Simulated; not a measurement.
## Dielectric function and optical constants of BaS

Aim: the dielectric function of BaS, and the optical constants that follow from it.

Program: an electronic-structure code. Level of theory: DFT, PBE, plane-wave PAW, default files, scalar-relativistic, independent-particle optical response without local fields. Results are calculated unless marked as measured.

## (1) Set-up

It takes space group Fm-3m (No. 225, cubic). Conventional cell: a = 6.388 Å, b = 6.388 Å, c = 6.388 Å, α = 90.00°, β = 90.00°, γ = 90.00°. Nearest to Ba lie 6 S at 3.19 Å. Nearest to S lie 6 Ba at 3.19 Å. Farther neighbours and most contacts between anions are not listed.

## (2) Ground state and bands

The self-consistent density comes first; it also tells whether there is a gap, which decides the occupations and the need for a Drude term.

This step: DFT, PBE, plane-wave PAW, default files, scalar-relativistic, ground state.

Contents of input.yaml:

```yaml
crystal:
  lattice:
    - [0.0, 3.19375, 3.19375]
    - [3.19375, 0.0, 3.19375]
    - [3.19375, 3.19375, 0.0]
  atoms:
    - { symbol: Ba, position: [0.0, 0.0, 0.0] }
    - { symbol: S, position: [0.5, 0.5, 0.5] }
kpoints:
  mp_grid: { grid: [6, 6, 6] }
  band_path:
    path:
      - [[0.0, 0.0, 0.0], [0.5, 0.0, 0.5], [0.5, 0.25, 0.75], [0.375, 0.375, 0.75], [0.0, 0.0, 0.0], [0.5, 0.5, 0.5], [0.625, 0.25, 0.625], [0.5, 0.25, 0.75], [0.5, 0.5, 0.5], [0.375, 0.375, 0.75]]
      - [[0.625, 0.25, 0.625], [0.5, 0.0, 0.5]]
    npoints: 6
scf:
  occupations: { method: fermi_dirac, width: 0.05 }
  n_extra_bands: 6
hamiltonian:
  xc: pbe
  pseudopotentials: { kind: paw }
output:
  forces: true
  stress: true
  populations: true
  write_bands: true
  write_density: true
  write_potential: true
  elf: true
  volumetric_format: npy
```

The run is started by

```bash
dft run input.yaml --threads 4 --pin off --max-ram 8192MiB --backend cpu --events-out ev --progress --plain --runs-dir out
```

Numbers of over 12 decimals in the logs are rounded to 6 here.

What it wrote:

```text
scf.n_extra_bands = 6 over 8 filled bands (N_el = 16.0): the run solves 14 bands
Engine: dft, x86_64-unknown-linux-gnu
Pseudopotentials: kind: paw
Pseudopotential: Ba, paw, valence charge 10, recommended cutoff 420 eV (normal), Ba.paw
Pseudopotential: S, paw, valence charge 6, recommended cutoff 420 eV (normal), S.paw
Functional definition: PBE
  parameter kappa = 0.804
  parameter beta = 0.066725
  exchange = pbe_x(kappa = kappa, mu = beta*pi^2/3)
  correlation = pbe_c(beta = beta)
Crystal: 2 atoms, lattice volume = 65.153 Å³
Basis set: ecut = 420 eV, 1243 PW (Γ), exchange–correlation on 64×64×64 points (8 copies of the dense FFT grid, shifted against one another)
Bands: 14, of which v1, the nominal top of the filled ones, is band 8 counted from 1 (7 counted from 0)
Symmetry: 48 space group operations
Space group: Fm-3m (ITA 225), of the structure as read, at distance tolerance 4.0e-5 Å
k-points: 16 of 216
Non-local potential: Ba, projectors of the file, l = 0: 3, l = 1: 2, l = 2: 2, l = 3: 2
Non-local potential: S, projectors of the file, l = 0: 2, l = 1: 2, l = 2: 2
PAW form: soft (Blöchl's): semilocal exchange-correlation on the pseudo side does not see the compensation charge
PAW one-centre angular grid: Ba, 194 points (default); XC on 64 Gauss nodes
PAW one-centre angular grid: S, 110 points (default); XC on 64 Gauss nodes
Initial density: superposition of atomic densities (neutral atoms: chi_scale 0, normalization atom), corrected by the library's trained network
Initial wavefunctions: pseudopotential atomic-orbital guess
Functional: x = pbe(κ = 0.804, μ = 0.219515), c = pbe(β = 0.066725)
SCF iter   1: F=—  HF=-6855.860995 eV  |F-HF|=—  |Δ(HF+E_count)|=         —  Δρ=6.96e-4  dr2=7.50e-4  ethr=1.77e-3  ⟨swp⟩=10.1  Hψ=1888  notcnv=0  defer=2
preconditioner: auto → none  [insulator: Δε(μ)=2.178 eV  Ē_g=12.662 eV  σ=0.050 eV  W_gap=1.00  n_scr=14 (ndim 8)  ℏωp=17.2 eV  f_vac=0.000  D(μ)=0.00/eV (n_scr^D=0)  ε∞_Penn≈2.8]
SCF iter   2: F=—  HF=-6855.860772 eV  |F-HF|=—  |Δ(HF+E_count)|=   2.23e-4  Δρ=2.20e-4  dr2=2.17e-5  ethr=4.69e-6  ⟨swp⟩=2.2  Hψ=454  notcnv=0  defer=10
SCF iter   3: F=—  HF=-6855.860783 eV  |F-HF|=—  |Δ(HF+E_count)|=   1.07e-5  Δρ=9.91e-5  dr2=4.74e-6  ethr=1.36e-7  ⟨swp⟩=2.4  Hψ=313  notcnv=0  defer=10
SCF iter   4: F=—  HF=-6855.860788 eV  |F-HF|=—  |Δ(HF+E_count)|=   5.61e-6  Δρ=1.33e-5  dr2=1.90e-7  ethr=2.97e-8  ⟨swp⟩=3.0  Hψ=327  notcnv=0  defer=10
iter 5 did not close the SCF: its close was put off for the readings that it lacked (scf_convergence_deferred on its scf_iter line)
SCF iter   5: F=-6855.860788 eV  HF=-6855.860788 eV  |F-HF|=2.73e-8  |Δ(HF+E_count)|=   1.75e-8  Δρ=4.95e-6  dr2=3.66e-8  ethr=1.19e-9  ⟨swp⟩=2.0  Hψ=261  notcnv=0  defer=10
SCF iter   6: F=-6855.860788 eV  HF=-6855.860788 eV  |F-HF|=2.44e-10  |Δ(HF+E_count)|=   7.93e-9  Δρ=7.71e-7  dr2=5.23e-10  ethr=2.29e-10  ⟨swp⟩=10.3  Hψ=1746  notcnv=0
SCF 1 converged in 6 iterations: F = -6855.860788 eV  dr2 = 5.23e-10
  greatest PAW one-centre occupation: 0.955 electrons in one spin orbital (limit 2), on the Ba atom at site 0 (counted from 0), in its partial waves of l = 0
NSCF: frozen V_eff on 62 k-points
SCF converged after 6 iterations
Free energy (F): -6855.860788 eV
Harris-Foulkes:  -6855.860788 eV  (|F-HF|=2.44e-10)
Internal energy: -6855.860788 eV  (E = F + TS)
E sigma→0 (E₀):  -6855.860788 eV
Fermi energy:    6.912065 eV
--- Per-component energies (eV) ---
  E_band       = -50.914291
  E_kinetic    = 276.533864
  E_local      = -402.117846  (includes V_loc(G=0)·N_el)
  E_nonlocal   = 85.192280
  E_hartree    = 127.587500
  E_xc         = -266.704336
  E_vxc        = -224.986804  (∫ρ·V_xc dr)
  E_paw        = -5826.114685  (= ΣΔE_a)
  E_vpaw       = -40.710568  (= ΣTr[D̂ρ^β])
  E_aug_tail   = -0.000000  (compensation charges beyond the density's cutoff)
  E_ewald      = -850.237565
  E_smearing   = -0.000000  (= −TS)
  E_closure    = -0.000000  (closes the sum)
  Σ components = -6855.860788   (vs F -6855.860788, Δ=0.00e0)
--- Forces (eV/Å), atoms counted from 1 ---
  atom   1  Ba    -0.00000000     0.00000000     0.00000000
  atom   2  S      0.00000000     0.00000000    -0.00000000
  max |Σ_I F_I| component: 5.98e-30 eV/Å
--- Stress (GPa, compression-positive) ---
        0.835943       0.000000       0.000000
       -0.000000       0.835943       0.000000
       -0.000000       0.000000       0.835943
  P = ⅓ Tr σ = 0.8359 GPa (8.359 kbar)
--- Band table (eV; the first three rows and the last of 16) ---
  k-point 0: bands = [... 4 lower, -4.4988, 5.7905, 5.7905, 5.7905, 9.4800, 9.7567, 9.7567, 9.7567, ... 2 higher]
  k-point 1: bands = [... 4 lower, -4.0098, 5.1717, 5.4756, 5.4756, 9.7561, 10.1428, 10.1428, 10.4390, ... 2 higher]
  k-point 2: bands = [... 4 lower, -3.4600, 4.2929, 4.9826, 4.9826, 10.2545, 11.1866, 11.1866, 11.8978, ... 2 higher]
  k-point 15: bands = [... 4 lower, -3.9748, 4.9472, 5.3350, 5.4636, 9.0414, 11.2951, 12.0527, 12.8147, ... 2 higher]
--- Löwdin populations: 2 sites ---
  site symbol       q [e]
     0     Ba      8.3985
     1      S      7.3169
  spilling = 0.017786 (of n_electrons = 16.000000)
```

The job ended after 0.46 s (4 threads of Intel Xeon 6975P-C (Granite Rapids), shared host; peak memory 0.39 GiB).

Reading the cycles: dr2 is the Hartree energy of the density residual (eV), the measure of convergence; HF is the Harris–Foulkes estimate of the energy, which meets the free energy F at convergence.

This step gave:

- free energy: -6855.8608 eV
- Fermi energy: 6.912 eV
- gap by band count: 2.206 eV
- electrons: 16
- symmetry operations: 48
- pressure: 0.8359 GPa
- gap on the k-mesh: 2.206 eV
- volume: 65.15 Å³
- gap on the path: 2.206 eV
- least direct gap on the path: 2.311 eV

There is a gap, 2.21 eV on the path, so no carriers' term is needed. The cell is left with a pressure of 0.8 GPa, as it stands unrelaxed at this level.

Electronic bands along the path, in eV, zero at the Fermi level; v1 is the highest filled band, c1 the lowest empty one:

| point | v4 | v3 | v2 | v1 | c1 | c2 | c3 | c4 |
| --- | --- | --- | --- | --- | --- | --- | --- | --- |
| Γ | -11.41 | -1.12 | -1.12 | -1.12 | 2.57 | 2.85 | 2.85 | 2.85 |
| halfway | -10.80 | -2.35 | -1.26 | -1.26 | 1.76 | 3.66 | 4.25 | 4.63 |
| X | -11.32 | -1.57 | -1.23 | -1.23 | 1.08 | 4.90 | 5.00 | 6.48 |
| halfway | -11.02 | -1.74 | -1.58 | -1.38 | 1.71 | 5.00 | 5.06 | 5.83 |
| W | -10.77 | -2.18 | -1.54 | -1.54 | 3.17 | 3.17 | 5.25 | 5.80 |
| halfway | -10.79 | -2.10 | -1.58 | -1.58 | 2.48 | 4.09 | 5.36 | 5.91 |
| K | -10.81 | -2.00 | -1.67 | -1.59 | 2.22 | 4.80 | 5.55 | 5.62 |
| halfway | -10.53 | -2.46 | -1.95 | -1.41 | 2.96 | 3.64 | 3.95 | 4.81 |
| Γ | -11.41 | -1.12 | -1.12 | -1.12 | 2.57 | 2.85 | 2.85 | 2.85 |
| halfway | -10.62 | -2.22 | -1.70 | -1.70 | 3.00 | 3.69 | 3.69 | 4.35 |
| L | -10.16 | -2.98 | -2.13 | -2.13 | 4.43 | 4.51 | 5.29 | 5.29 |
| halfway | -10.40 | -2.61 | -1.99 | -1.89 | 3.46 | 4.29 | 5.22 | 5.85 |
| U | -10.81 | -2.00 | -1.67 | -1.59 | 2.22 | 4.80 | 5.55 | 5.62 |
| halfway | -10.79 | -2.10 | -1.58 | -1.58 | 2.48 | 4.09 | 5.36 | 5.91 |
| W | -10.77 | -2.18 | -1.54 | -1.54 | 3.17 | 3.17 | 5.25 | 5.80 |
| halfway | -10.46 | -2.53 | -1.92 | -1.84 | 3.57 | 3.77 | 5.58 | 5.78 |
| L | -10.16 | -2.98 | -2.13 | -2.13 | 4.43 | 4.51 | 5.29 | 5.29 |
| halfway | -10.40 | -2.61 | -1.99 | -1.89 | 3.46 | 4.29 | 5.22 | 5.85 |
| K | -10.81 | -2.00 | -1.67 | -1.59 | 2.22 | 4.80 | 5.55 | 5.62 |
| jump to U | -10.81 | -2.00 | -1.67 | -1.59 | 2.22 | 4.80 | 5.55 | 5.62 |
| halfway | -11.14 | -1.57 | -1.49 | -1.37 | 1.41 | 5.25 | 5.30 | 5.70 |
| X | -11.32 | -1.57 | -1.23 | -1.23 | 1.08 | 4.90 | 5.00 | 6.48 |

The electronic bands as a text plot (rows in eV, shown from -9.1 to 3.8 only):

```
    3.5 |+ +++       ++   ++++++  + ++++    +      +++     +
    3.0 |++++         +      ++++++++++      +    ++        +
    2.4 |++++        + +++        +           ++++           +
    1.9 |    +      +                                         +
    1.3 |     ++++++                                           ++
    0.8 |
    0.3 |
   -0.3 |
   -0.8 |
   -1.3 |*****************************         *****         ****
   -1.9 |  **   *   ** *********    *************  ************
   -2.4 |    ***      *   *****       **    ***  *****     **
   -2.9 |                               ****          *****
   -3.5 |
   -4.0 |
   -4.6 |
   -5.1 |
   -5.6 |
   -6.2 |
   -6.7 |
   -7.2 |
   -7.8 |
   -8.3 |
   -8.9 |
         Γ       X    W  K        Γ      L     U  W     L   K|U X
```

Electrostatic potential energy in the ac plane of the conventional cell at fractional y = 0.000, with atoms of Ba and S within 0.2 Å of it. With pseudopotentials it is smooth inside the atoms' cores, unlike the true potential.

Ten even steps from '0' (-35 eV) to '9' (10 eV), each cell a mean:
```
002799831216998410
024899963248998631
457899998889999864
889999999999999988
999999999999999999
999999887678999999
579999742236899986
127998520013799841
315998400002699822
216998410002799831
248998631024899963
889999864457899998
999999988889999999
999999999999999999
678999999999999887
236899986579999742
013799841127998520
002699822315998400
```

ELF in the ac plane of the conventional cell at fractional y = 0.000, with atoms of Ba and S within 0.2 Å of it. It is the smooth field of the valence electrons, not physical close to the nuclei.

Ten even steps from '_' (0.04) to '@' (0.85), each cell a mean:
```
..**@@**..++@@@@==::##@@%%::--@@%%::
%%@@@@==..++@@@@@@%%@@@@##::::##@@%%
@@%%**..__--##@@@@@@@@%%++..__==##@@
--::..____..--++++++++==::______::--
::::....______....::..________..::::
%%##**==..__..==****++--____::++##%%
@@@@@@**....**@@@@@@@@%%--__==%%@@@@
**%%@@##::::%%@@**==%%@@++..++@@@@##
__**@@%%::--@@%%..__==@@**::++@@%%::
::##@@%%::--@@%%::..**@@**..++@@@@==
%%@@@@##::::##@@%%%%@@@@==..++@@@@@@
@@@@%%++..__==##@@@@%%**..__--##@@@@
++++==::______::----::..____..--++++
::..________..::::::::....______....
**++--____::++##%%%%##**==..__..==**
@@@@%%--__==%%@@@@@@@@@@**....**@@@@
==%%@@++..++@@@@##**%%@@##::::%%@@**
__==@@**::++@@%%::__**@@%%::--@@%%..
```

## (3) Spectrum

With the density converged, the vertical transitions are summed over the zone.

This step: DFT, PBE, plane-wave PAW, default files, scalar-relativistic, independent-particle optical response without local fields.

input.yaml, the sections that differ from step 2:

```yaml
kpoints:
  mp_grid: { grid: [6, 6, 6] }
scf:
  occupations: { method: fixed }
output:
  optics:
    e_range: [0, 22]
    de: 0.05
    sigma: 0.15
    nscf_kmesh: { grid: [10, 10, 10] }
    bands: { spectra_wanted_up_to: 22 }
# crystal, hamiltonian: as in step 2
```

What it wrote:

```text
[...]
Crystal: 2 atoms, lattice volume = 65.153 Å³
Basis set: ecut = 420 eV, 1243 PW (Γ)
Bands: 12, of which v1, the nominal top of the filled ones, is band 8 counted from 1 (7 counted from 0)
Symmetry: 48 space group operations
[...]
k-points: 16 of 216
[...]
SCF iter   1: F=—  HF=-6855.861211 eV  |F-HF|=—  |Δ(HF+E_count)|=         —  Δρ=6.98e-4  dr2=7.55e-4  ethr=1.77e-3  ⟨swp⟩=5.8  Hψ=1149  notcnv=0  defer=24
[...]
SCF iter   8: F=-6855.860812 eV  HF=-6855.860812 eV  |F-HF|=9.09e-13  |Δ(HF+E_count)|=  5.37e-11  Δρ=5.32e-8  dr2=3.13e-12  ethr=1.00e-12  ⟨swp⟩=4.5  Hψ=1085  notcnv=0
SCF 1 converged in 8 iterations: F = -6855.860812 eV  dr2 = 3.13e-12
[...]
NSCF: frozen V_eff on 47 k-points
[...]
output.optics: what the bands over the 41 summed would add to eps1, eps2 and the energy-loss function is held between a lower and an upper bound (7 Lanczos steps). eps1, eps2 and their loss function (loss_summed_bands) are given on every row as the summed bands alone make them. Along an axis, on a row where the two bounds hold the loss function to about 1 % of the greater of itself and 0.5 % of |1/eps|, its cell (loss_completed) is given, with the completed eps1 and eps2 that it is formed of (a cell that is left empty reads nan in the table and null in the record). The two bounds hold it so along every axis on all 441 rows up to 22.000 eV. [rest of the remark cut]
SCF converged after 8 iterations
Free energy (F): -6855.860812 eV
[...]
Internal energy: -6855.860812 eV  (E = F + TS)
E sigma→0 (E₀):  -6855.860812 eV
Fermi energy:    5.790555 eV
[...]
--- Band table (eV; the first three rows and the last of 16) ---
  k-point 0: bands = [... 4 lower, -4.4988, 5.7906, 5.7906, 5.7906, 9.4800, 9.7568, 9.7568, 9.7568]
  k-point 1: bands = [... 4 lower, -4.0098, 5.1718, 5.4756, 5.4756, 9.7562, 10.1428, 10.1428, 10.4391]
  k-point 2: bands = [... 4 lower, -3.4600, 4.2930, 4.9826, 4.9826, 10.2545, 11.1866, 11.1866, 11.8978]
  k-point 15: bands = [... 4 lower, -3.9748, 4.9472, 5.3350, 5.4636, 9.0414, 11.2951, 12.0527, 12.8147]
```

It took 3.7 s on 4 threads; peak memory 0.8 GiB; 13 s of CPU time.

This step gave:

```
electronic dielectric constant ε∞, mean over x, y and z (by symmetry where fewer were run)                                                          : 5.224
absorption onset, first axis (α over 10⁴ cm⁻¹, or the direct gap if that lies higher)                                                               : 2.311 eV
main peak of Im epsilon, first axis                                                                                                                 : 6.658 eV
photocurrent from vertical transitions in a film 500 nm thick on a perfect mirror (two passes), AM1.5G, no front reflection, all carriers collected : 8.693 mA/cm²
least direct gap on the mesh                                                                                                                        : 2.311 eV
bands summed                                                                                                                                        : 41
spectra valid up to                                                                                                                                 : 24.62 eV
program's estimate of the k-sum error in Im epsilon                                                                                                 : 0.37 %
electrons in the f-sum                                                                                                                              : 15.00
```

The Im ε, any direction by photon energy; read off at these points:

| photon energy (eV) | Im ε, any direction |
| --- | --- |
| 1.0 | 0 |
| 2.0 | 8.6e-4 |
| 3.0 | 2.02 |
| 4.0 | 3.32 |
| 5.0 | 4.98 |
| 5.8 | 7.69 |
| 6.0 | 7.62 |
| 6.6 | 8.24 |
| 7.0 | 6.49 |
| 7.5 | 5.84 |
| 8.0 | 3.59 |
| 9.0 | 2.01 |
| 10.0 | 1.24 |
| 11.0 | 0.527 |
| 12.0 | 0.453 |
| 13.0 | 1.34 |
| 14.0 | 1.72 |
| 15.0 | 2.06 |
| 16.0 | 1.77 |
| 17.0 | 2.20 |
| 17.6 | 3.04 |
| 18.0 | 2.27 |
| 19.0 | 1.16 |
| 20.0 | 0.860 |
| 21.0 | 0.811 |
| 22.0 | 0.248 |

The Re ε, any direction by photon energy:

| photon energy (eV) | Re ε, any direction |
| --- | --- |
| 0.0 | 5.22 |
| 0.5 | 5.26 |
| 1.0 | 5.39 |
| 1.5 | 5.65 |
| 2.0 | 6.21 |
| 2.5 | 7.17 |
| 3.0 | 6.56 |
| 3.5 | 6.53 |
| 4.0 | 6.58 |
| 4.5 | 6.37 |
| 5.0 | 6.75 |
| 5.5 | 5.67 |
| 6.0 | 3.32 |
| 6.5 | 2.66 |
| 7.0 | -1.05 |
| 7.5 | -0.818 |
| 8.0 | -1.55 |
| 8.5 | -1.06 |
| 9.0 | -0.377 |
| 9.5 | -0.928 |
| 10.0 | -0.546 |
| 10.5 | -0.247 |
| 11.0 | 0.223 |
| 11.5 | 0.785 |
| 12.0 | 1.57 |
| 12.5 | 1.61 |
| 13.0 | 1.16 |
| 13.5 | 1.59 |
| 14.0 | 1.62 |
| 14.5 | 1.19 |
| 15.0 | 0.970 |
| 15.5 | 0.671 |
| 16.0 | 0.908 |
| 16.5 | 0.969 |
| 17.0 | 0.731 |
| 17.5 | 0.404 |
| 18.0 | -0.721 |
| 18.5 | -0.747 |
| 19.0 | -0.918 |
| 19.5 | -0.462 |
| 20.0 | -0.459 |
| 20.5 | -0.214 |
| 21.0 | -0.443 |
| 21.5 | -0.407 |
| 22.0 | -0.298 |

Reflectivity at normal incidence, any direction against photon energy; read off at these points:

| photon energy (eV) | reflectivity at normal incidence, any direction (%) |
| --- | --- |
| 0.00 | 15.3 |
| 0.50 | 15.4 |
| 1.00 | 15.8 |
| 1.50 | 16.6 |
| 2.00 | 18.3 |
| 2.50 | 21.3 |
| 3.00 | 20.6 |
| 3.50 | 20.8 |
| 4.00 | 22.6 |
| 4.50 | 23.0 |
| 5.00 | 26.1 |
| 5.50 | 28.8 |
| 6.00 | 31.7 |
| 6.50 | 32.2 |
| 7.00 | 39.0 |
| 7.50 | 36.8 |
| 7.75 | 41.7 |
| 8.00 | 38.6 |
| 8.50 | 34.3 |
| 9.00 | 25.0 |
| 9.50 | 33.4 |
| 9.60 | 33.8 |
| 10.00 | 29.9 |
| 10.50 | 26.2 |
| 11.00 | 11.0 |
| 11.50 | 1.94 |
| 12.00 | 1.99 |
| 12.50 | 8.37 |
| 13.00 | 6.78 |
| 13.50 | 6.66 |
| 14.00 | 8.75 |
| 14.50 | 12.4 |
| 15.00 | 12.5 |
| 15.50 | 13.1 |
| 16.00 | 10.8 |
| 16.50 | 12.4 |
| 17.00 | 14.7 |
| 17.50 | 21.2 |
| 18.00 | 30.0 |
| 18.50 | 30.9 |
| 19.00 | 40.1 |
| 19.20 | 40.8 |
| 19.50 | 33.3 |
| 20.00 | 32.1 |
| 20.10 | 33.4 |
| 20.50 | 25.7 |
| 21.00 | 32.5 |
| 21.50 | 43.8 |
| 22.00 | 53.2 |

Table of refractive index n and extinction k by photon energy:

| photon energy (eV) | n | k |
| --- | --- | --- |
| 0 | 2.29 | 0 |
| 1 | 2.32 | 0 |
| 2 | 2.49 | 1.7e-4 |
| 3 | 2.59 | 0.390 |
| 4 | 2.64 | 0.630 |
| 5 | 2.75 | 0.905 |
| 6 | 2.41 | 1.58 |
| 7 | 1.66 | 1.95 |
| 8 | 1.09 | 1.65 |
| 9 | 0.912 | 1.10 |
| 10 | 0.636 | 0.975 |
| 11 | 0.631 | 0.418 |
| 12 | 1.27 | 0.179 |
| 13 | 1.21 | 0.555 |
| 14 | 1.41 | 0.610 |
| 15 | 1.27 | 0.808 |
| 16 | 1.20 | 0.737 |
| 17 | 1.24 | 0.892 |
| 18 | 0.912 | 1.25 |
| 19 | 0.530 | 1.10 |
| 20 | 0.508 | 0.847 |
| 21 | 0.490 | 0.827 |
| 22 | 0.212 | 0.586 |

Values under 1 per cm are given as 1. Absorption coefficient, any direction against photon energy:

| photon energy (eV) | absorption coefficient, any direction (1/cm) |
| --- | --- |
| 0.00 | 1 |
| 1.00 | 1 |
| 2.00 | 35.0 |
| 3.00 | 1.2e5 |
| 4.00 | 2.6e5 |
| 5.00 | 4.6e5 |
| 6.00 | 9.6e5 |
| 7.00 | 1.4e6 |
| 8.00 | 1.3e6 |
| 9.00 | 1.0e6 |
| 10.00 | 9.9e5 |
| 11.00 | 4.7e5 |
| 12.00 | 2.2e5 |
| 13.00 | 7.3e5 |
| 14.00 | 8.7e5 |
| 15.00 | 1.2e6 |
| 16.00 | 1.2e6 |
| 17.00 | 1.5e6 |
| 18.00 | 2.3e6 |
| 19.00 | 2.1e6 |
| 20.00 | 1.7e6 |
| 21.00 | 1.8e6 |
| 22.00 | 1.3e6 |

Optical constants at common wavelengths, from n + ik = √ε:

| wavelength (nm) | n | k | R (%) | 1/α |
| --- | --- | --- | --- | --- |
| 1550 | 2.31 | 0.000 | 15.6 | over 1 mm |
| 532 | 2.68 | 0.100 | 20.9 | 422 nm |
| 450 | 2.63 | 0.344 | 20.8 | 104 nm |
| 365 | 2.58 | 0.432 | 20.7 | 67 nm |
| 308 | 2.63 | 0.636 | 22.6 | 39 nm |
| 248 | 2.75 | 0.905 | 26.1 | 22 nm |
| 193 | 2.26 | 1.567 | 30.9 | 9.8 nm |

Rows near the edge hang on the gap, which this functional as a rule makes too small, and phonon-assisted absorption is left out.

Through 1 µm of it, D65 light comes out orange (x = 0.568, y = 0.430; 33 % transmitted). A larger true gap would move the edge to shorter wavelengths and change the colour.

The f-sum over the summed bands holds 15.0 of the cell's 16 electrons outside the frozen cores, 8 of which lie in bands more than 12 eV below the Fermi level, whose transitions come at higher energies. Up to 22 eV the strength has a mean oscillator energy of 8.3 eV, well above the main peak, so higher transitions carry much of it.

[end of part 1 of 2]

[Logs are printed without paths, hosts, clocks, repeated set-up lines and the standing remarks that a program may print on its own settings, such as how far it seeks lower states.]

[Hosts, paths, dates, database ids (printed as entryN), source tags and the programs' standing remarks are cut or masked in the printed files.]
